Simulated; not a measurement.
## The energy per atom of PF5 (P6_3/mmc)

Wanted: PF5 (P6_3/mmc) at rest, in the settings of the defect cells.

Method: plane-wave PAW DFT, r2SCAN; relaxation of a reference phase for chemical potentials; PAW set soft_1.

### 1. The structure

Symmetry: P6_3/mmc, No. 194, hexagonal system. Conventional cell: a = 5.447 Å, b = 5.447 Å, c = 6.025 Å, α = 90.00°, β = 90.00°, γ = 120.00°. Nearest to P lie 5 F at 1.54 to 1.60 Å. Nearest to F lie 1 P at 1.54 Å. Nearest to F lie 1 P at 1.60 Å. Farther neighbours and most contacts between anions are not listed.

### 2. Reference phase

Cell and atoms are relaxed together, until forces and stress fall under their thresholds.

Input file r2scan/input.yaml:

```yaml
crystal:
  lattice:
    - [5.4466447, 0.0, 0.0]
    - [-2.7233223, 4.7169327, 0.0]
    - [0.0, 0.0, 6.024895]
  atoms:
    - { symbol: P, position: [0.66666667, 0.33333333, 0.75] }
    - { symbol: P, position: [0.33333333, 0.66666667, 0.25] }
    - { symbol: F, position: [0.82962569, 0.65925138, 0.75] }
    - { symbol: F, position: [0.17037431, 0.82962569, 0.25] }
    - { symbol: F, position: [0.33333333, 0.66666667, 0.51494593] }
    - { symbol: F, position: [0.66666667, 0.33333333, 0.01494593] }
    - { symbol: F, position: [0.66666667, 0.33333333, 0.48505407] }
    - { symbol: F, position: [0.33333333, 0.66666667, 0.98505407] }
    - { symbol: F, position: [0.17037431, 0.34074862, 0.25] }
    - { symbol: F, position: [0.82962569, 0.17037431, 0.75] }
    - { symbol: F, position: [0.34074862, 0.17037431, 0.75] }
    - { symbol: F, position: [0.65925138, 0.82962569, 0.25] }
basis:
  ecutwfc: 500
  xc_grid: 2
hamiltonian:
  xc: r2scan
  pseudopotentials: { kind: paw, paw: { folder: soft_1 } }
kpoints:
  mp_grid: { grid: [6, 6, 5] }
scf:
  occupations: { method: fermi_dirac, width: 0.01 }
  max_iter: 150
output:
  forces: true
  stress: true
relax:
  f_tol: 0.01
  max_steps: 60
  cell: {}
checkpoint:
  write: "../r2scan.run"
  compress: false
  write_wavefunctions: false
  write_every: 100000
```

On the command line:

```
$ dft run input.yaml --threads 4 --pin off --max-ram 6594MiB --backend cpu --events-out ev --progress --plain --runs-dir out
```

Numbers of over 12 decimals in the logs are rounded to 6 here.

The program printed:

```text
[... repeated set-up lines and file paths are left out, and long positions are rounded to six places ...]
Engine: dft, aarch64-unknown-linux-gnu
Pseudopotentials: kind: paw
Pseudopotential: P, paw, valence charge 5, recommended cutoff 500 eV (meta_gga), soft_1/P.paw
Pseudopotential: F, paw, valence charge 7, recommended cutoff 500 eV (meta_gga), soft_1/F.paw
Functional definition: r2SCAN
  parameter k0 = 0.174
  parameter k1 = 0.065
  parameter a1 = 4.9479
  exchange = r2scan_x(k0 = k0, k1 = k1, a1 = a1)
  correlation = r2scan_c
Crystal: 12 atoms, lattice volume = 154.788 Å³
Basis set: ecut = 500 eV, 3909 PW (Γ), exchange–correlation on 80×80×90 points (8 copies of the dense FFT grid, shifted against one another)
Bands: 52, of which v1, the nominal top of the filled ones, is band 40 counted from 1 (39 counted from 0)
Symmetry: 24 space group operations
Space group: P63/mmc (ITA 194), of the structure as read, at distance tolerance 5.4e-5 Å
k-points: 21 of 180
Non-local potential: P, projectors of the file, l = 0: 2, l = 1: 2, l = 2: 1
Non-local potential: F, projectors of the file, l = 0: 2, l = 1: 2, l = 2: 1
PAW form: soft (Blöchl's): semilocal exchange-correlation on the pseudo side does not see the compensation charge
PAW frozen core: P, regenerated for the run's functional (the file was generated under x = pbe(κ = 0.804, μ = 0.219515), c = pbe(β = 0.066725))
PAW frozen core: F, regenerated for the run's functional (the file was generated under x = pbe(κ = 0.804, μ = 0.219515), c = pbe(β = 0.066725))
PAW one-centre angular grid: P, 302 points (default); XC on 160 Gauss nodes
PAW one-centre angular grid: F, 302 points (default); XC on 160 Gauss nodes
Initial density: superposition of atomic densities (chi_scale 0.1, normalization cell, long waves kept (reshape's long-wave potential 0.12 eV rms))
Initial wavefunctions: pseudopotential atomic-orbital guess
Functional: x = r2scan, c = r2scan; τ floored in thin density (d = 2e-4 eV/Å³)
SCF iter   1: F=—  HF=-9620.956022 eV  |F-HF|=—  |Δ(HF+E_count)|=         —  Δρ=8.37e-2  dr2=6.63e0  dr2_τ=1.10e0  ethr=3.10e-3  ⟨swp⟩=7.0  Hψ=5028  notcnv=0  defer=18
preconditioner: auto → Resta (q_TF=auto, 2.444 Å⁻¹)  ε∞=2.5  [insulator: Δε(μ)=9.260 eV  Ē_g=21.947 eV  σ=0.010 eV  W_gap=1.00  n_scr=28 (ndim 8)  ℏωp=26.7 eV  f_vac=0.148  D(μ)=0.00/eV (n_scr^D=0)  ε∞_Penn≈2.5]
SCF iter   2: F=—  HF=-9620.070576 eV  |F-HF|=—  |Δ(HF+E_count)|=   8.85e-1  Δρ=3.63e-2  dr2=5.92e-1  dr2_τ=1.58e-1  ethr=3.10e-3  ⟨swp⟩=3.0  Hψ=2321  notcnv=0  defer=120
SCF iter   3: F=—  HF=-9620.324521 eV  |F-HF|=—  |Δ(HF+E_count)|=   2.54e-1  Δρ=1.61e-2  dr2=1.44e-1  dr2_τ=2.29e-2  ethr=7.40e-4  ⟨swp⟩=2.4  Hψ=1113  notcnv=0  defer=36
automatic band count: iteration 3 solves 48 bands in place of 52: the levels show a gap, and the empty bands left out lie too high to hold charge; the band table lists the bands solved (type scf.n_extra_bands for more)
SCF iter   4: F=—  HF=-9620.366614 eV  |F-HF|=—  |Δ(HF+E_count)|=   4.21e-2  Δρ=1.45e-3  dr2=1.29e-3  dr2_τ=2.16e-4  ethr=1.80e-4  ⟨swp⟩=3.0  Hψ=1810  notcnv=0  defer=36
SCF iter   5: F=—  HF=-9620.368048 eV  |F-HF|=—  |Δ(HF+E_count)|=   1.43e-3  Δρ=8.33e-4  dr2=6.06e-4  dr2_τ=5.27e-5  ethr=1.61e-6  ⟨swp⟩=2.9  Hψ=2000  notcnv=0  defer=36
SCF iter   6: F=—  HF=-9620.367971 eV  |F-HF|=—  |Δ(HF+E_count)|=   7.68e-5  Δρ=1.26e-4  dr2=1.71e-5  dr2_τ=3.30e-6  ethr=7.57e-7  ⟨swp⟩=2.0  Hψ=1799  notcnv=0  defer=36
SCF iter   7: F=—  HF=-9620.368049 eV  |F-HF|=—  |Δ(HF+E_count)|=   7.80e-5  Δρ=3.47e-5  dr2=1.44e-6  dr2_τ=2.26e-7  ethr=2.14e-8  ⟨swp⟩=2.0  Hψ=1702  notcnv=0  defer=36
SCF iter   8: F=-9620.368052 eV  HF=-9620.368052 eV  |F-HF|=5.92e-8  |Δ(HF+E_count)|=   3.13e-6  Δρ=8.17e-6  dr2=8.68e-8  dr2_τ=5.99e-9  ethr=1.25e-10  ⟨swp⟩=3.0  Hψ=4542  notcnv=0
SCF 1 converged in 8 iterations: F = -9620.368052 eV  dr2 = 8.68e-8
  greatest PAW one-centre occupation: 0.937 electrons in one spin orbital (limit 2), on the F atom at site 11 (counted from 0), in its partial waves of l = 0
relax step   1: F+E_penalty+E_count = -9620.36805220 eV  Δ(F+E_penalty+E_count) = +0.000e0 eV  max|allowed force component| = 9.772e-2 eV/Å  Δτ_max = 0.0000 Å  P = +0.139 GPa  Ω = 154.788 Å³  (8 SCF iters, dr2 threshold 1.00e-7 eV, accepted)
[... the SCF cycles and remarks between the steps are left out from here to the last step ...]
relax step   2: F+E_penalty+E_count = -9620.37199976 eV  Δ(F+E_penalty+E_count) = -3.948e-3 eV  max|allowed force component| = 5.561e-2 eV/Å  Δτ_max = 0.0163 Å  P = +0.088 GPa  Ω = 159.526 Å³  energy of the carried Pulay correction = -6.208e-3 eV  (6 SCF iters, dr2 threshold 5.97e-7 eV, accepted)
relax step   3: F+E_penalty+E_count = -9620.37042092 eV  Δ(F+E_penalty+E_count) = +1.579e-3 eV  max|allowed force component| = 2.808e-2 eV/Å  Δτ_max = 0.0102 Å  P = +0.086 GPa  Ω = 162.479 Å³  energy of the carried Pulay correction = -9.924e-3 eV  (6 SCF iters, dr2 threshold 1.93e-7 eV, accepted)
relax step   4: F+E_penalty+E_count = -9620.36549546 eV  Δ(F+E_penalty+E_count) = +4.925e-3 eV  max|allowed force component| = 1.895e-1 eV/Å  Δτ_max = 0.0015 Å  P = -0.908 GPa  Ω = 163.581 Å³  energy of the carried Pulay correction = -1.128e-2 eV  (6 SCF iters, dr2 threshold 7.07e-8 eV, rejected (line search))
relax step   5: F+E_penalty+E_count = -9620.37001711 eV  Δ(F+E_penalty+E_count) = +4.038e-4 eV  max|allowed force component| = 8.697e-3 eV/Å  Δτ_max = 0.0015 Å  P = +0.008 GPa  Ω = 162.947 Å³  energy of the carried Pulay correction = -1.050e-2 eV  (8 SCF iters, accepted)
relax step   6: F+E_penalty+E_count = -9620.37917792 eV  Δ(F+E_penalty+E_count) = -9.161e-3 eV  max|allowed force component| = 9.954e-3 eV/Å  Δτ_max = 0.0000 Å  P = -0.043 GPa  Ω = 162.947 Å³  stress off target by 8.52e-2 GPa  SCF on the basis re-selected at this cell (its energy is not comparable with the rows above)  (6 SCF iters)
relax step   7: F+E_penalty+E_count = -9620.38006800 eV  Δ(F+E_penalty+E_count) = -8.901e-4 eV  max|allowed force component| = 1.089e-3 eV/Å  Δτ_max = 0.0020 Å  P = -0.004 GPa  Ω = 162.312 Å³  energy of the carried Pulay correction = +8.088e-4 eV  (6 SCF iters, dr2 threshold 1.82e-8 eV, accepted)
iter 1 solved again at ethr=1.33e-6 eV; its pass at ethr=3.10e-3 eV (dr2=1.06e-3 eV) is discarded
SCF iter   1: F=—  HF=-9620.379206 eV  |F-HF|=—  |Δ(HF+E_count)|=         —  Δρ=2.17e-5  dr2=1.02e-7  dr2_τ=2.70e-7  ethr=1.33e-6  ⟨swp⟩=5.0  Hψ=8239  notcnv=0
eigensolver tolerance schedule: the retry pair's looser diagonalisation over-reported the residual by 10413.87 of it (diagonalisation noise at an unbounded share of the residual, at the tolerance the schedule requests for it); [...]
SCF iter   2: F=—  HF=-9620.379278 eV  |F-HF|=—  |Δ(HF+E_count)|=   7.13e-5  Δρ=1.13e-5  dr2=3.50e-8  dr2_τ=3.06e-8  ethr=1.28e-10  ⟨swp⟩=3.0  Hψ=2758  notcnv=0
SCF iter   3: F=—  HF=-9620.379278 eV  |F-HF|=—  |Δ(HF+E_count)|=   2.68e-8  Δρ=5.05e-6  dr2=5.03e-9  dr2_τ=6.90e-9  ethr=4.37e-11  ⟨swp⟩=2.0  Hψ=1678  notcnv=0
SCF iter   4: F=—  HF=-9620.379278 eV  |F-HF|=—  |Δ(HF+E_count)|=   8.11e-9  Δρ=7.34e-7  dr2=3.52e-10  dr2_τ=7.58e-11  ethr=6.29e-12  ⟨swp⟩=2.1  Hψ=1751  notcnv=0
SCF iter   5: F=-9620.379278 eV  HF=-9620.379278 eV  |F-HF|=2.18e-11  |Δ(HF+E_count)|=  3.27e-11  Δρ=2.63e-7  dr2=5.73e-11  dr2_τ=7.57e-12  ethr=1.00e-12  ⟨swp⟩=5.0  Hψ=3888  notcnv=0
SCF 8 converged in 5 iterations: F = -9620.379278 eV  dr2 = 5.73e-11
relax step   8: F+E_penalty+E_count = -9620.37927773 eV  Δ(F+E_penalty+E_count) = +7.903e-4 eV  max|allowed force component| = 1.039e-3 eV/Å  Δτ_max = 0.0000 Å  P = -0.001 GPa  Ω = 162.312 Å³  stress off target by 1.04e-3 GPa  SCF on the basis re-selected at this cell (its energy is not comparable with the rows above)  (5 SCF iters)
basis re-selected at this cell: Δ(F+E_penalty+E_count) = +7.903e-4 eV, ΔP = +0.003 GPa vs the last step (what re-selecting the basis moved, of the pressure what is left beyond the Pulay correction that the steps carried, after the strain that the cell walked [...]
SCF converged after 5 iterations
Free energy (F): -9620.379278 eV
Harris-Foulkes:  -9620.379278 eV  (|F-HF|=2.18e-11)
Internal energy: -9620.379278 eV  (E = F + TS)
E sigma→0 (E₀):  -9620.379278 eV
Fermi energy:    2.156092 eV
--- Per-component energies (eV) ---
  E_band       = -803.053468
  E_kinetic    = 2154.748195
  E_local      = -7539.346303  (includes V_loc(G=0)·N_el)
  E_nonlocal   = 917.962225
  E_hartree    = 2805.565440
  E_xc         = -902.206055
  E_vxc        = -1259.886360  (∫ρ·V_xc dr)
  E_paw        = -3206.833355  (= ΣΔE_a)
  E_vpaw       = -779.907074  (= ΣTr[D̂ρ^β])
  E_aug_tail   = 0.002862  (compensation charges beyond the density's cutoff)
  E_vtau       = 92.242383  (kinetic-family band-sum trace: ∫τ·v_τ [+ j·A + Jᵃ·Aᵃ] dr)
  E_ewald      = -3849.776687
  E_core_change = -0.495601  (= ΣΔE_core)
  E_smearing   = -0.000000  (= −TS)
  E_closure    = -0.000000  (closes the sum)
  Σ components = -9620.379278   (vs F -9620.379278, Δ=0.00e0)
--- Forces (eV/Å), atoms counted from 1 ---
  atom   1  P     -0.00000000    -0.00000000     0.00000000
  atom   2  P      0.00000000     0.00000000     0.00000000
  atom   3  F      0.00000000     0.00103916     0.00000000
  atom   4  F     -0.00089994     0.00051958     0.00000000
  atom   5  F     -0.00000000     0.00000000    -0.00096647
  atom   6  F     -0.00000000    -0.00000000    -0.00096647
  atom   7  F     -0.00000000    -0.00000000     0.00096647
  atom   8  F      0.00000000     0.00000000     0.00096647
  atom   9  F     -0.00000000    -0.00103916     0.00000000
  atom  10  F      0.00089994    -0.00051958     0.00000000
  atom  11  F     -0.00089994    -0.00051958     0.00000000
  atom  12  F      0.00089994     0.00051958     0.00000000
  max |Σ_I F_I| component: 1.71e-17 eV/Å
--- Stress (GPa, compression-positive) ---
       -0.000250       0.000000       0.000000
        0.000000      -0.000250       0.000000
        0.000000       0.000000      -0.001036
  P = ⅓ Tr σ = -0.0005 GPa (-0.005 kbar)
--- Relaxed structure (6 steps of the walk, 5 accepted, 2 SCFs on fresh bases) ---
  F+E_penalty+E_count = -9620.37927773 eV   max|allowed force component| = 1.039e-3 eV/Å   (the final SCF, on the basis selected at the relaxed cell)
  cell:  # Å, volume = 162.3119 Å³
    - [5.537812, -2.9350705407132174e-8, 0.0]
    - [-2.768906, 4.795886, 0.0]
    - [0.0, 0.0, 6.111437]
  atoms:
    - { symbol: P, position: [0.666667, 0.333333, 0.75] }
    - { symbol: P, position: [0.333333, 0.666667, 0.25] }
    - { symbol: F, position: [0.826998, 0.653996, 0.75] }
    - { symbol: F, position: [0.173002, 0.826998, 0.25] }
    - { symbol: F, position: [0.333333, 0.666667, 0.510690] }
    - { symbol: F, position: [0.666667, 0.333333, 0.010690] }
    - { symbol: F, position: [0.666667, 0.333333, 0.489310] }
    - { symbol: F, position: [0.333333, 0.666667, 0.989310] }
    - { symbol: F, position: [0.173002, 0.346004, 0.25] }
    - { symbol: F, position: [0.826998, 0.173002, 0.75] }
    - { symbol: F, position: [0.346004, 0.173002, 0.75] }
    - { symbol: F, position: [0.653996, 0.826998, 0.25] }
```

Elapsed: 36 s, on 4 threads of Arm Neoverse V1, shared host; peak memory 0.72 GiB.

The steps of the relaxation:

| step | energy less that of the first step (eV) | largest force component (eV/Å) | pressure (GPa) | volume (Å³) |
| --- | --- | --- | --- | --- |
| 1 | 0.0000 | 0.0977 | 0.14 | 154.79 |
| 2 | -0.0039 | 0.0556 | 0.09 | 159.53 |
| 3 | -0.0024 | 0.0281 | 0.09 | 162.48 |
| 4 | 0.0026 | 0.1895 | -0.91 | 163.58 |
| 5 | -0.0020 | 0.0087 | 0.01 | 162.95 |
| 6 | -0.0111 | 0.0100 | -0.04 | 162.95 |
| 7 | -0.0120 | 0.0011 | 0.00 | 162.31 |
| 8* | -0.0112 | 0.0010 | 0.00 | 162.31 |

Relaxation steps marked * repeat the geometry before them on a plane-wave basis chosen anew for their cell, so energy and pressure can jump there. The log counts 2 steps on a newly chosen plane-wave basis, not all of them marked here; energy and pressure can jump at such steps. Relaxation step 4 was tried and not accepted.

The run keeps the 24 symmetry operations that it works with, so distortions that break them were not tested.

| conventional cell, symmetrised | before | after | change |
| --- | --- | --- | --- |
| a (Å) | 5.447 | 5.538 | +1.7 % |
| b (Å) | 5.447 | 5.538 | +1.7 % |
| c (Å) | 6.025 | 6.111 | +1.4 % |
| volume (Å³/atom) | 12.90 | 13.53 | +4.9 % |

The atoms that moved most (Å, as changes of fractional coordinates times the final cell):

| atom | dx | dy | dz | length |
| --- | --- | --- | --- | --- |
| F8 | 0.000 | 0.000 | 0.026 | 0.026 |
| F5 | 0.000 | 0.000 | -0.026 | 0.026 |
| F7 | 0.000 | 0.000 | 0.026 | 0.026 |
| F6 | 0.000 | 0.000 | -0.026 | 0.026 |
| F3 | 0.000 | -0.025 | 0.000 | 0.025 |
| F12 | -0.022 | -0.013 | 0.000 | 0.025 |
| F10 | -0.022 | 0.013 | 0.000 | 0.025 |
| F4 | 0.022 | -0.013 | 0.000 | 0.025 |

The relaxed structure:

```xyz
12
Lattice="5.5378 0.0000 0.0000 -2.7689 4.7959 0.0000 0.0000 0.0000 6.1114" Properties=species:S:1:pos:R:3 pbc="T T T"
P     2.7689    1.5986    4.5836
P     0.0000    3.1973    1.5279
F     2.7689    3.1365    4.5836
F    -1.3318    3.9662    1.5279
F     0.0000    3.1973    3.1210
F     2.7689    1.5986    0.0653
F     2.7689    1.5986    2.9904
F     0.0000    3.1973    6.0461
F     0.0000    1.6594    1.5279
F     4.1007    0.8297    4.5836
F     1.4371    0.8297    4.5836
F     1.3318    3.9662    1.5279
```

This step gave:

* energy per atom on the program's zero: -801.6983 eV

The relaxation ends with a largest force component of 0.0010 eV/Å and a pressure of 0.00 GPa.

### 3. Results

```json
{
 "formation energy from P (black phosphorus) and F (F2 molecule)": "-2.785 eV/atom",
 "volume per atom, start and end": "12.90 and 13.53 Å³",
 "cell vectors at the end, lengths": "5.538, 5.538, 6.111 Å"
}
```

The cell grew by 4.9 % in volume. First to last step the energy falls by 0.011 eV, across changes of basis; the largest move, 0.026 Å, is that of F8 and 3 other atoms alike. The energy per atom is on the program's own zero and has a meaning only in differences between runs alike.

[Logs are printed without paths, hosts, clocks, repeated set-up lines and the standing remarks that a program may print on its own settings, such as how far it seeks lower states.]

[Elemental Th, Pa, Ac and Ra were run at their measured lattice, without relaxation.]

[Hosts, paths, dates, database ids (printed as entryN), source tags and the programs' standing remarks are cut or masked in the printed files.]
